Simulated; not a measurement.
# SrC2 after a short run at 600 K: unfolded bands, part 2 of 2

Wanted: the spectral function A(k,E) of SrC2 after a short run at 600 K along the parent's path.

DFT, r2SCAN, plane-wave PAW, default files, scalar-relativistic.

So far. Step 2 (Dynamics at 600 K): Mean square displacement at the end: Sr 0.011 Å², C 0.074 Å².

### 3. Unfolding onto the small cell (continued)

The intensity has structure finer than the step of the table below, so its rows give means over 1 eV, whole bins alone (the curve runs from -17.8 to 1.43 eV). Peaks (eV: height): C K -3.6: 24.1, -1.1: 100.0; C K, E along x -1.0: 141; C K, E along y -12.3: 15.6, -3.7: 45.3, -0.3: 114; C K, E along z -3.6: 23.7, -1.2: 107.

Shapes are the site's partial DOS without matrix elements, which overweights lines from ligand s bands. Intensity against emission energy less the core level's binding energy, zero at the valence-band maximum; means over each step; values in % of the unpolarised maximum:

| emission energy less the core level's binding energy (eV) | C K | C K, E along x | C K, E along y | C K, E along z |
| --- | --- | --- | --- | --- |
| -17 | 0.429 | 0.287 | 0.585 | 0.416 |
| -16 | 1.21 | 0.911 | 1.52 | 1.20 |
| -15 | 1.38 | 0.941 | 1.85 | 1.35 |
| -14 | 1.11 | 0.337 | 2.03 | 0.959 |
| -13 | 3.42 | 0.326 | 7.23 | 2.69 |
| -12 | 5.98 | 0.462 | 12.3 | 5.18 |
| -11 | 1.65 | 0.185 | 3.26 | 1.50 |
| -10 | 0.595 | 0.121 | 1.13 | 0.535 |
| -9 | 0.373 | 0.120 | 0.658 | 0.339 |
| -8 | 0.329 | 0.142 | 0.540 | 0.305 |
| -7 | 0.384 | 0.187 | 0.605 | 0.359 |
| -6 | 0.603 | 0.279 | 0.971 | 0.559 |
| -5 | 1.79 | 0.533 | 3.30 | 1.53 |
| -4 | 15.7 | 2.27 | 30.7 | 14.2 |
| -3 | 10.4 | 3.42 | 17.6 | 10.2 |
| -2 | 33.4 | 41.6 | 21.7 | 37.0 |
| -1 | 84.7 | 111 | 59.0 | 84.7 |
| 0 | 39.5 | 18.3 | 62.0 | 38.2 |

Valence density in the ab plane at fractional z = 0.454, with atoms of Sr and C within 0.2 Å of it. It is the smooth field of the valence electrons, not physical close to the nuclei.

Values in e/Å³, 13 rows by 16 columns, each cell a mean:
```
0.1 0.0 0.0 0.1 0.1 0.1 0.1 0.1 0.1 0.1 0.1 0.4 0.9 1.1 0.6 0.2
0.1 0.0 0.0 0.0 0.0 0.1 0.6 1.4 1.4 0.7 0.2 0.2 0.3 0.4 0.3 0.1
0.0 0.1 0.1 0.1 0.1 0.2 1.2 2.5 2.0 2.3 0.8 0.1 0.1 0.1 0.1 0.0
0.1 0.1 0.2 0.2 0.2 0.1 0.4 1.4 2.0 1.8 0.7 0.1 0.0 0.0 0.0 0.0
0.1 0.2 0.5 0.8 0.6 0.3 0.1 0.1 0.2 0.3 0.2 0.1 0.1 0.0 0.0 0.0
0.1 0.2 0.6 1.3 1.4 0.8 0.2 0.1 0.0 0.1 0.2 0.3 0.3 0.2 0.1 0.0
0.1 0.1 0.3 0.8 1.4 0.9 0.3 0.1 0.0 0.1 0.1 0.3 0.3 0.2 0.1 0.1
0.1 0.1 0.1 0.2 0.3 0.3 0.2 0.1 0.1 0.1 0.1 0.1 0.1 0.1 0.1 0.1
0.1 0.1 0.0 0.0 0.1 0.1 0.4 0.9 1.0 0.5 0.1 0.1 0.1 0.1 0.1 0.1
0.1 0.1 0.2 0.2 0.1 0.1 0.5 1.6 2.2 1.5 0.4 0.1 0.0 0.0 0.0 0.0
0.1 0.3 0.8 1.1 0.7 0.3 0.2 0.5 1.0 0.8 0.3 0.1 0.0 0.0 0.0 0.0
0.1 0.3 0.9 1.5 1.3 0.6 0.2 0.1 0.1 0.1 0.1 0.1 0.1 0.1 0.0 0.0
0.0 0.1 0.3 0.5 0.6 0.3 0.1 0.1 0.0 0.0 0.1 0.3 0.5 0.5 0.2 0.1
```
Columns run along a (7.0 Å), rows up along b (8.9 Å). Atoms in or near the plane, at fractional coordinates: Sr at (0.51, 0.79), C at (0.22, 0.12), C at (0.26, 0.56).

Electrostatic potential energy in the ab plane at fractional z = 0.454, with atoms of Sr and C within 0.2 Å of it. With pseudopotentials it is smooth inside the atoms' cores, unlike the true potential.

Ten even steps from '_' (-60 eV) to '@' (10 eV), each cell a mean:
```
@@@@@@@@@@@@@@@@@@@@@@@@@@@@@@##**%%@@@@
@@@@@@@@@@@@@@@@%%%%%%@@@@@@@@%%##%%@@@@
@@@@@@@@@@@@@@%%##++++##%%@@@@@@@@@@@@@@
@@@@@@@@@@@@@@##==____::**%%@@@@@@@@@@@@
@@@@@@@@@@@@@@##::______--##@@@@@@@@@@@@
@@@@@@@@@@@@@@%%==______::##@@@@@@@@@@@@
@@@@@@@@@@@@@@@@##==....==##@@@@@@@@@@@@
@@@@@@@@@@@@@@@@@@%%######%%@@@@@@@@@@@@
@@@@@@@@%%%%@@@@@@@@@@%%@@@@@@@@@@@@@@@@
@@@@@@##====##@@@@@@@@@@@@@@@@@@@@@@@@@@
@@@@@@##..__==%%@@@@@@@@@@@@@@@@@@@@@@@@
@@@@@@%%==::==%%@@@@@@@@@@@@@@@@@@@@@@@@
@@@@@@@@%%##%%@@@@@@@@@@@@@@@@@@@@@@@@@@
@@@@@@@@@@@@@@@@@@@@@@@@@@@@@@@@@@@@@@@@
%%@@@@@@@@@@@@@@@@%%%%@@@@@@@@@@@@@@@@%%
@@@@@@@@@@@@@@%%%%##**##%%@@@@@@@@@@@@@@
@@@@@@@@@@@@@@%%**--..==##%%@@@@@@@@@@@@
@@@@@@@@@@@@@@%%**::__..**%%@@@@@@@@@@@@
@@@@@@%%%%@@@@@@##++..::**%%@@@@@@@@@@@@
@@@@%%++--**@@@@%%##****##%%@@@@@@@@@@@@
@@@@##::__::##@@@@@@%%%%%%@@@@@@@@@@@@@@
@@@@%%==__::##@@@@@@@@@@@@@@@@@@@@@@@@@@
@@@@@@%%****%%@@@@@@@@@@@@@@@@@@@@@@@@@@
@@@@@@@@@@@@@@@@@@@@@@@@@@@@@@%%%%@@@@@@
```
Columns run along a (7.0 Å; values clipped at the 3rd and 97th percentile), rows up along b (8.9 Å). Atoms in or near the plane, at fractional coordinates: Sr at (0.51, 0.79), C at (0.22, 0.12), C at (0.26, 0.56).

ELF in the ab plane at fractional z = 0.454, with atoms of Sr and C within 0.2 Å of it. It is the smooth field of the valence electrons, not physical close to the nuclei.

Values, 13 rows by 16 columns, each cell a mean:
```
0.17 0.04 0.17 0.33 0.33 0.19 0.12 0.16 0.13 0.10 0.43 0.80 0.90 0.94 0.92 0.73
0.15 0.03 0.03 0.03 0.03 0.19 0.65 0.81 0.78 0.59 0.21 0.36 0.75 0.85 0.83 0.59
0.06 0.17 0.31 0.27 0.08 0.26 0.80 0.63 0.24 0.73 0.70 0.14 0.17 0.36 0.32 0.13
0.21 0.46 0.58 0.59 0.43 0.16 0.41 0.77 0.73 0.81 0.67 0.15 0.02 0.03 0.03 0.04
0.29 0.56 0.71 0.75 0.71 0.55 0.22 0.14 0.29 0.26 0.17 0.27 0.38 0.26 0.06 0.05
0.17 0.54 0.70 0.52 0.41 0.68 0.63 0.23 0.04 0.23 0.65 0.85 0.87 0.70 0.26 0.04
0.05 0.26 0.70 0.84 0.84 0.90 0.81 0.38 0.04 0.19 0.58 0.75 0.77 0.56 0.20 0.05
0.13 0.05 0.21 0.61 0.76 0.61 0.31 0.14 0.10 0.05 0.16 0.39 0.46 0.27 0.09 0.12
0.08 0.04 0.05 0.08 0.08 0.09 0.43 0.74 0.76 0.55 0.14 0.06 0.15 0.11 0.04 0.06
0.13 0.36 0.57 0.61 0.37 0.13 0.56 0.85 0.83 0.84 0.53 0.06 0.02 0.03 0.02 0.03
0.46 0.74 0.74 0.61 0.68 0.47 0.21 0.51 0.75 0.72 0.39 0.05 0.02 0.02 0.02 0.08
0.30 0.64 0.61 0.27 0.45 0.68 0.45 0.11 0.09 0.10 0.10 0.24 0.41 0.40 0.20 0.06
0.07 0.30 0.58 0.66 0.68 0.65 0.47 0.17 0.03 0.14 0.52 0.79 0.89 0.90 0.78 0.34
```
Columns run along a (7.0 Å), rows up along b (8.9 Å). Atoms in or near the plane, at fractional coordinates: Sr at (0.51, 0.79), C at (0.22, 0.12), C at (0.26, 0.56).

Recipe: projected DOS times atomic cross section and asymmetry factor (unpolarised light, 45° from the beam), occupied states only, Fermi edge at 77 K, a Lorentzian width of 0.05 eV growing by 0.08 eV per eV of binding energy, and a resolution of 0.15 eV. Curves are cut 10 eV under the photon energy, above any shell that the free atom's threshold puts out of reach, or at the lower edge of the window: 11.2 eV at 21.2 eV, 17.8 eV at 150 eV, 17.8 eV at 1486.7 eV, 17.8 eV at 5950 eV and 17.8 eV at 9251.7 eV. A star in tables and legends marks shells that hold the states left over by the projection (1.1 % of the filled ones), a stand-in for orbitals that the files don't project on. Matrix elements of the solid and inelastic losses aren't modelled, nor non-dipole terms, which matter above 3 keV.

Share of each shell in the spectrum's area (%), by photon energy:

| shell | 21.2 eV | 150 eV | 1486.7 eV | 5950 eV | 9251.7 eV |
| --- | --- | --- | --- | --- | --- |
| C 2s | 4.1 | 32.4 | 7.6 | 3.8 | 3.4 |
| C 2p | 93.1 | 23.6 | 0.7 | 0.1 | 0.1 |
| Sr 5s | 0.1 | 0.4 | 0.6 | 1.1 | 1.5 |
| Sr 4p | 0.0 | 42.8 | 90.5 | 94.7 | 94.8 |
| Sr 4d* | 2.8 | 0.8 | 0.4 | 0.1 | 0.1 |

### 4. The host crystal

System of this step: SrC2. Symmetry: C2/c, No. 15, monoclinic system. Conventional cell: a = 7.045 Å, b = 4.468 Å, c = 7.684 Å, α = 90.00°, β = 107.22°, γ = 90.00°. Nearest to Sr lie 10 C at 2.76 to 3.29 Å. Nearest to C lie 1 C at 1.18 Å and 5 Sr at 2.76 to 3.29 Å. Farther neighbours are not listed.

The perfect host is the reference for the supercell.

File input.yaml:

```yaml
crystal:
  lattice:
    - [3.52275, -2.23405, 0.0]
    - [3.52275, 2.23405, 0.0]
    - [-2.2746643701, 0.0, 7.3391832627]
  atoms:
    - { symbol: Sr, position: [0.1833, 0.8167, 0.75] }
    - { symbol: Sr, position: [0.8167, 0.1833, 0.25] }
    - { symbol: C, position: [0.443, 0.113, 0.561] }
    - { symbol: C, position: [0.887, 0.557, 0.939] }
    - { symbol: C, position: [0.557, 0.887, 0.439] }
    - { symbol: C, position: [0.113, 0.443, 0.061] }
kpoints:
  mp_grid: { grid: [10, 10, 6] }
  band_path:
    path:
      - [[0.0, 0.0, 0.0], [-0.360204, 0.360204, 0.0]]
      - [[-0.639796, -0.360204, 0.0], [-0.5, -0.5, 0.0], [0.0, 0.0, 0.0], [-0.5, -0.5, 0.5], [-0.669712, -0.330288, 0.5]]
      - [[-0.330288, 0.330288, 0.5], [0.0, 0.0, 0.5]]
    npoints: 11
scf:
  occupations: { method: fermi_dirac, width: 0.05 }
  n_extra_bands: 12
hamiltonian:
  xc: r2scan
  pseudopotentials: { kind: paw }
output:
  forces: true
  stress: true
  dos:
    projected: true
    de: 0.05
    e_range: [-30, 12]
    nscf_kmesh: { grid: [16, 16, 8] }
  fatbands: true
```

Command:

```bash
$ dft run input.yaml --threads 4 --pin off --max-ram 10240MiB --backend cpu --events-out ev --progress --plain --runs-dir out
```

The job ended after 31 s (4 threads of INTEL XEON PLATINUM 8581C at 2.10GHz (Emerald Rapids), shared host; peak memory 1.5 GiB).

Numbers from this step:

- free energy: -8117.2405 eV
- Fermi energy: 5.542 eV
- symmetry operations: 4
- pressure: 7.163 GPa
- gap on the k-mesh: 2.804 eV
- gap on the path: 2.793 eV
- least direct gap on the path: 3.065 eV
- valence top on path: 0.0105 eV

Electronic bands along the path, in eV, zero at the valence-band maximum; v1 is the highest filled band, c1 the lowest empty one:

| point | v4 | v3 | v2 | v1 | c1 | c2 | c3 | c4 |
| --- | --- | --- | --- | --- | --- | --- | --- | --- |
| Γ | -1.20 | -1.08 | -0.75 | -0.08 | 4.14 | 4.81 | 5.18 | 5.38 |
| 0.45 of the way | -1.42 | -1.06 | -0.50 | 0.01 | 5.01 | 5.11 | 5.38 | 5.59 |
| C | -1.59 | -1.40 | -0.40 | -0.17 | 4.03 | 5.88 | 6.02 | 6.76 |
| jump to C2 | -1.59 | -1.40 | -0.40 | -0.17 | 4.03 | 5.88 | 6.02 | 6.76 |
| 0.45 of the way | -1.44 | -1.35 | -0.51 | -0.23 | 3.22 | 6.20 | 6.29 | 6.73 |
| Y2 | -1.32 | -1.25 | -0.62 | -0.26 | 2.80 | 6.19 | 6.48 | 6.84 |
| 0.55 of the way | -1.41 | -1.23 | -0.49 | -0.18 | 4.17 | 4.83 | 5.33 | 5.99 |
| Γ | -1.20 | -1.08 | -0.75 | -0.08 | 4.14 | 4.81 | 5.18 | 5.38 |
| 0.55 of the way | -1.35 | -1.30 | -0.57 | -0.19 | 3.97 | 4.72 | 5.89 | 6.08 |
| M2 | -1.40 | -1.40 | -0.31 | -0.31 | 4.03 | 4.03 | 6.63 | 6.63 |
| 0.55 of the way | -1.46 | -1.46 | -0.29 | -0.29 | 4.50 | 4.50 | 6.26 | 6.26 |
| D | -1.52 | -1.52 | -0.25 | -0.25 | 5.09 | 5.09 | 6.11 | 6.11 |
| jump to D2 | -1.52 | -1.52 | -0.25 | -0.25 | 5.09 | 5.09 | 6.11 | 6.11 |
| 0.45 of the way | -1.32 | -1.32 | -0.36 | -0.36 | 4.65 | 4.65 | 6.40 | 6.40 |
| A | -1.12 | -1.12 | -0.28 | -0.28 | 4.46 | 4.46 | 5.46 | 5.46 |

Of the projections kept (Sr s, C s, C p, not projected), the largest for each band there; the rest of the weight can lie on other orbitals:

| point | v4 | v3 | v2 | v1 | c1 | c2 | c3 | c4 |
| --- | --- | --- | --- | --- | --- | --- | --- | --- |
| Γ | C p 0.93 | C p 0.91 | C p 0.98 | C p 0.67 | C p 0.55 | C p 0.64 | C p 0.72 | not projected 0.63 |
| C | C p 0.96 | C p 0.96 | C p 0.69 | C p 0.68 | C p 0.58 | C p 0.46 | C p 0.53 | not projected 0.55 |
| C2 | C p 0.96 | C p 0.96 | C p 0.69 | C p 0.68 | C p 0.58 | C p 0.46 | C p 0.53 | not projected 0.55 |
| Y2 | C p 0.95 | C p 0.97 | C p 0.66 | C p 0.70 | C p 0.58 | C p 0.73 | C p 0.67 | C p 0.68 |
| Γ | C p 0.93 | C p 0.91 | C p 0.98 | C p 0.67 | C p 0.55 | C p 0.64 | C p 0.72 | not projected 0.63 |
| M2 | C p 0.97 | C p 0.97 | C p 0.70 | C p 0.70 | C p 0.54 | C p 0.54 | C p 0.74 | C p 0.74 |

The DOS has structure finer than the step of the table below, so its rows give means over 1 eV, whole bins alone (the curve runs from -17.3 to 8.72 eV). Peaks (eV: height): total -15.4: 47.9, -12.8: 16.0, -1.4: 15.1, -0.3: 11.0; C 2p -12.8: 3.93, -3.1: 3.60, -1.4: 14.5, -0.3: 7.59; C 2s -12.9: 10.6, -3.1: 2.69, -0.3: 2.20; Sr 5s -3.3: 0.531, -0.4: 0.560, 7.4: 0.471, 8.5: 0.669; Sr 5p -12.8: 1.36, -1.4: 0.170.

* holds the states left over by the projection beside any projected weight of its own. Table of DOS by E, zero at the valence-band maximum; means over each step; values in states/eV/cell:

| E (eV) | total | C 2p | C 2s | Sr 5s | Sr 5p | Sr 4d* | Sr 4p |
| --- | --- | --- | --- | --- | --- | --- | --- |
| -16 | 4.98 | 0.106 | 0.214 | 0.0388 | 0 | 0 | 4.61 |
| -15 | 7.02 | 0.106 | 0.0266 | 0.00795 | 0 | 0 | 6.88 |
| -14 | 0 | 0 | 0 | 0 | 0 | 0 | 0 |
| -13 | 4.00 | 0.971 | 2.62 | 0.0965 | 0.281 | 0 | 0 |
| -12 | 0 | 0 | 0 | 0 | 0 | 0 | 0 |
| -11 | 0 | 0 | 0 | 0 | 0 | 0 | 0 |
| -10 | 0 | 0 | 0 | 0 | 0 | 0 | 0 |
| -9 | 0 | 0 | 0 | 0 | 0 | 0 | 0 |
| -8 | 0 | 0 | 0 | 0 | 0 | 0 | 0 |
| -7 | 0 | 0 | 0 | 0 | 0 | 0 | 0 |
| -6 | 0 | 0 | 0 | 0 | 0 | 0 | 0 |
| -5 | 0 | 0 | 0 | 0 | 0 | 0 | 0 |
| -4 | 0.130 | 0.0652 | 0.0436 | 0.0196 | 7.6e-4 | 0.00116 | 0 |
| -3 | 3.83 | 2.00 | 1.50 | 0.223 | 0.0509 | 0.0589 | 0 |
| -2 | 3.89 | 3.44 | 0.156 | 0.202 | 0.0501 | 0.0459 | 0 |
| -1 | 4.75 | 4.42 | 0.116 | 0.0831 | 0.0543 | 0.0762 | 0 |
| 0 | 3.40 | 2.34 | 0.666 | 0.177 | 0.0305 | 0.179 | 0 |
| 1 | 0 | 0 | 0 | 0 | 0 | 0 | 0 |
| 2 | 0 | 0 | 0 | 0 | 0 | 0 | 0 |
| 3 | 0.168 | 0.0962 | 6.4e-4 | 9.2e-4 | 1.9e-4 | 0.0696 | 0 |
| 4 | 1.47 | 0.749 | 0.0114 | 0.0116 | 0.00153 | 0.699 | 0 |
| 5 | 2.38 | 1.22 | 0.0237 | 0.0347 | 0.00250 | 1.10 | 0 |
| 6 | 3.20 | 1.63 | 0.0470 | 0.181 | 0.00426 | 1.33 | 0 |
| 7 | 3.69 | 1.01 | 0.0875 | 0.302 | 0.00435 | 2.28 | 0 |
| 8 | 4.91 | 0.619 | 0.131 | 0.420 | 0.00375 | 3.74 | 0 |

Maxima picked by a test of local sharpness, so broad peaks and shoulders can be missing; peaks within 0.45 eV of a curve's cut are left out. Valence peaks, by row:

| photon energy (eV) | binding energy (eV) | height (% of the maximum within 13 eV) | main shell | its share (%) |
| --- | --- | --- | --- | --- |
| 21.2 | 3.06 | 36.19 | C 2p | 82.18 |
| 21.2 | 1.41 | 100 | C 2p | 98.26 |
| 21.2 | 0.3096 | 63.08 | C 2p | 89.05 |
| 40.8 | 15.46 | 85.17 | Sr 4p | 95.5 |
| 40.8 | 12.86 | 31.56 | C 2s | 62.35 |
| 40.8 | 3.06 | 46.73 | C 2p | 63.3 |
| 40.8 | 1.41 | 100 | C 2p | 97.69 |
| 40.8 | 0.3096 | 68.93 | C 2p | 81.02 |
| 1487 | 15.46 | 1137 | Sr 4p | 99.44 |
| 1487 | 12.91 | 100 | C 2s | 60.37 |
| 1487 | 3.06 | 59.84 | C 2s | 86.61 |
| 1487 | 1.81 | 16.11 | C 2s | 46.21 |
| 1487 | 0.2596 | 51.13 | C 2s | 72.8 |
| 5415 | 15.46 | 1476 | Sr 4p | 99.6 |
| 5415 | 12.96 | 100 | Sr 4p | 50.01 |
| 5415 | 3.11 | 54.23 | C 2s | 73.17 |
| 5415 | 1.91 | 20.01 | Sr 5s | 57.58 |
| 5415 | 0.3096 | 47.84 | C 2s | 59.4 |

Recipe: projected DOS times atomic cross section and asymmetry factor (linear light, 10° from the polarisation), occupied states only, Fermi edge at 300 K, a Lorentzian width of 0.1 eV growing by 0.05 eV per eV of binding energy, and a resolution of 0.35 eV. Curves are cut 10 eV under the photon energy, above any shell that the free atom's threshold puts out of reach, or at the lower edge of the window: 11.2 eV at 21.2 eV, 17.3 eV at 40.8 eV, 17.3 eV at 1486.7 eV and 17.3 eV at 5414.7 eV. Matrix elements of the solid and inelastic losses aren't modelled, nor non-dipole terms, which matter above 3 keV.

How the area divides among the shells (%):

| shell | 21.2 eV | 40.8 eV | 1486.7 eV | 5414.7 eV |
| --- | --- | --- | --- | --- |
| Sr 5s | 0.1 | 0.1 | 0.7 | 1.5 |
| Sr 4p | 0.0 | 35.8 | 90.0 | 93.0 |
| C 2s | 5.1 | 15.2 | 8.5 | 5.2 |
| C 2p | 92.9 | 48.5 | 0.3 | 0.0 |
| Sr 4d* | 1.9 | 0.3 | 0.3 | 0.1 |

At this level the gap is 2.79 eV on the path.

### 5. Results

```
least gap of the main run, on its meshes and path                                                       : 2.54 eV
valence top among the solved points                                                                     : 0.00 eV, weight 0.60 at (0.00, 0.50, 0.50) of the small cell's zone
conduction bottom among the solved points                                                               : 2.54 eV, weight 0.84 at (0.50, 0.50, 0.00) of the small cell's zone
weight of the stored levels near the edges (6 eV each way at most) held by levels of under half a state : 51 %, in 31.9 levels a point
strongest listed peak within 13 eV of the zero, at 1486.7 eV                                            : 12.3 eV binding, mostly C 2s
strongest listed peak within 13 eV of the zero, at 21.2 eV                                              : 1.0 eV binding, mostly C 2p
```

**Reading.** In SrC2 after a short run at 600 K, 15 % of the unfolded weight of the stored levels near the edges (6 eV each way at most) lies in levels of weight 0.8 or more, which follow one band of the small cell, and 51 % in levels under 0.5 (counting the strongest levels, 40 or so a point); close or degenerate levels can share a band's weight without a visible splitting, and the cell has a gap of 2.54 eV. At 21.2 eV the valence spectrum has its highest listed peaks within 10.8 eV at 0.2 eV (C 2p), 0.4 eV (C 2p), 1.0 eV (C 2p) and 3.6 eV (C 2p). At 1486.7 eV the valence spectrum has its highest listed peaks within 13 eV at 0.2 eV (C 2s), 3.6 eV (C 2s) and 12.3 eV (C 2s), and the deeper Sr 4p line at 15.4 eV is higher still (without the spin–orbit splitting that a measurement shows). The shell named is the one with most of the intensity, cross sections included, not always the one with most states there. The spectra rest on a 4×4×4 mesh, so closely spaced maxima can be ripples of the mesh. Semilocal Kohn–Sham gaps are too small. Point labels of the unfolded spectra are those of the small cell's ideal zone; band tables of other cells use their own zones, and a strained cell shifts the points a little. One cell of 24 atoms and one direction of each star were sampled; over many such cells the split levels would merge into broadened bands.

[Logs are printed without paths, hosts, clocks, repeated set-up lines and the standing remarks that a program may print on its own settings, such as how far it seeks lower states.]

[Hosts, paths, dates, database ids (printed as entryN), source tags and the programs' standing remarks are cut or masked in the printed files.]

[Maps of the electrostatic potential energy from the program leave out the sawtooth potential of an applied field or a dipole correction, so their vacuum need not be flat; work functions include it.]
